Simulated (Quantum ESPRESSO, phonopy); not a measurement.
# NaH: gap against volume, fitted and tested on a withheld row

System: NaH, 1 Na and 1 H in the cell, space group Fm-3m. From the study “NaH (Fm-3m): phonons against volume”.

Method: DFT PBE+D3(BJ), scalar-relativistic, plane waves, GBRV ultrasoft pseudopotentials (Quantum ESPRESSO 7.5). Settings shared by all rows: cutoff 45 Ry.

Computed values, one withheld:

| volume (Å³/atom) | gap (eV) |
| --- | --- |
| 12.769 | 3.931 |
| 12.967 | ? |
| 13.164 | 3.878 |
| 13.362 | 3.853 |
| 13.559 | 3.828 |
| 13.822 | 3.796 |

**Question.** Fit the rows given and predict the gap at volume = 12.967 Å³/atom.

**Law.** While the same band edges bound the gap, it moves smoothly with the deformation; a parabola in u = ln(V/13.362) holds the slope and its change. In symbols, E_g = c0 + c1 u + c2 u², with gap in eV.

**Fit.** Least squares on 5 rows gives c0 = 3.85276, c1 = -1.6962 and c2 = 0.58647.

| volume (Å³/atom) | u | computed | fit | computed − fit |
| --- | --- | --- | --- | --- |
| 12.769 | -0.045394 | 3.931 | 3.9310 | 0.0000 |
| 13.164 | -0.014929 | 3.878 | 3.8782 | -0.0002 |
| 13.362 | 0 | 3.853 | 3.8528 | 0.0002 |
| 13.559 | 0.014636 | 3.828 | 3.8281 | -0.0001 |
| 13.822 | 0.033847 | 3.796 | 3.7960 | 0.0000 |

The slope at u = 0 is -1.7 eV per unit of ln V, the volume deformation potential of the gap.

**Prediction.** At volume = 12.967 Å³/atom, u = -0.030007, so the law predicts 3.9042 eV. The computed value is 3.904 eV, within one unit of its last digit of the prediction. The row lies between fitted rows, so this is an interpolation. The miss is of the size of the rounding of the printed values.

Measured cost of this study's runs, whether or not they are used above (PBE+D3(BJ), NaH, cutoff 45 Ry), on shared hosts:

| program | run | atoms | k-mesh | supercell | hardware | runs | wall time |
| --- | --- | --- | --- | --- | --- | --- | --- |
| Quantum ESPRESSO's pw.x | SCF | 2 | 6×6×6 | – | 8 MPI ranks of Intel Xeon at 2.70GHz | 1 | 2 s |
| Quantum ESPRESSO's pw.x | cell relaxation | 2 | 8×8×8 | – | 8 MPI ranks of Intel Xeon at 2.70GHz | 1 | 6.5 s |
| Quantum ESPRESSO's pw.x | SCF | 2 | 8×8×8 | – | 8 MPI ranks of Intel Xeon at 2.70GHz | 6 | 2.4 to 3.4 s each |
| Quantum ESPRESSO's d3hess.x | Hessian of the dispersion term | 2 | 8×8×8 | – | 1 thread of Intel Xeon at 2.70GHz | 5 | 2.5 to 3.8 s each |
| Quantum ESPRESSO's ph.x | phonons by linear response | 2 | 8×8×8 | – | 8 MPI ranks of Intel Xeon at 2.70GHz | 6 | 14 to 27 s each |
| Quantum ESPRESSO's pw.x | SCF | 16 in the unit cell | 3×3×3 | 2×2×2 | 4 MPI ranks of Intel Xeon at 2.70GHz | 7 | 20 to 36 s each |

Each time is that of one step. Some steps read the files of earlier runs, which need not all be listed here.

[Hosts, paths, dates, database ids (printed as entryN), source tags and the programs' standing remarks are cut or masked in the printed files.]

[A step with changed settings may run another functional than the one named; its input shows which.]
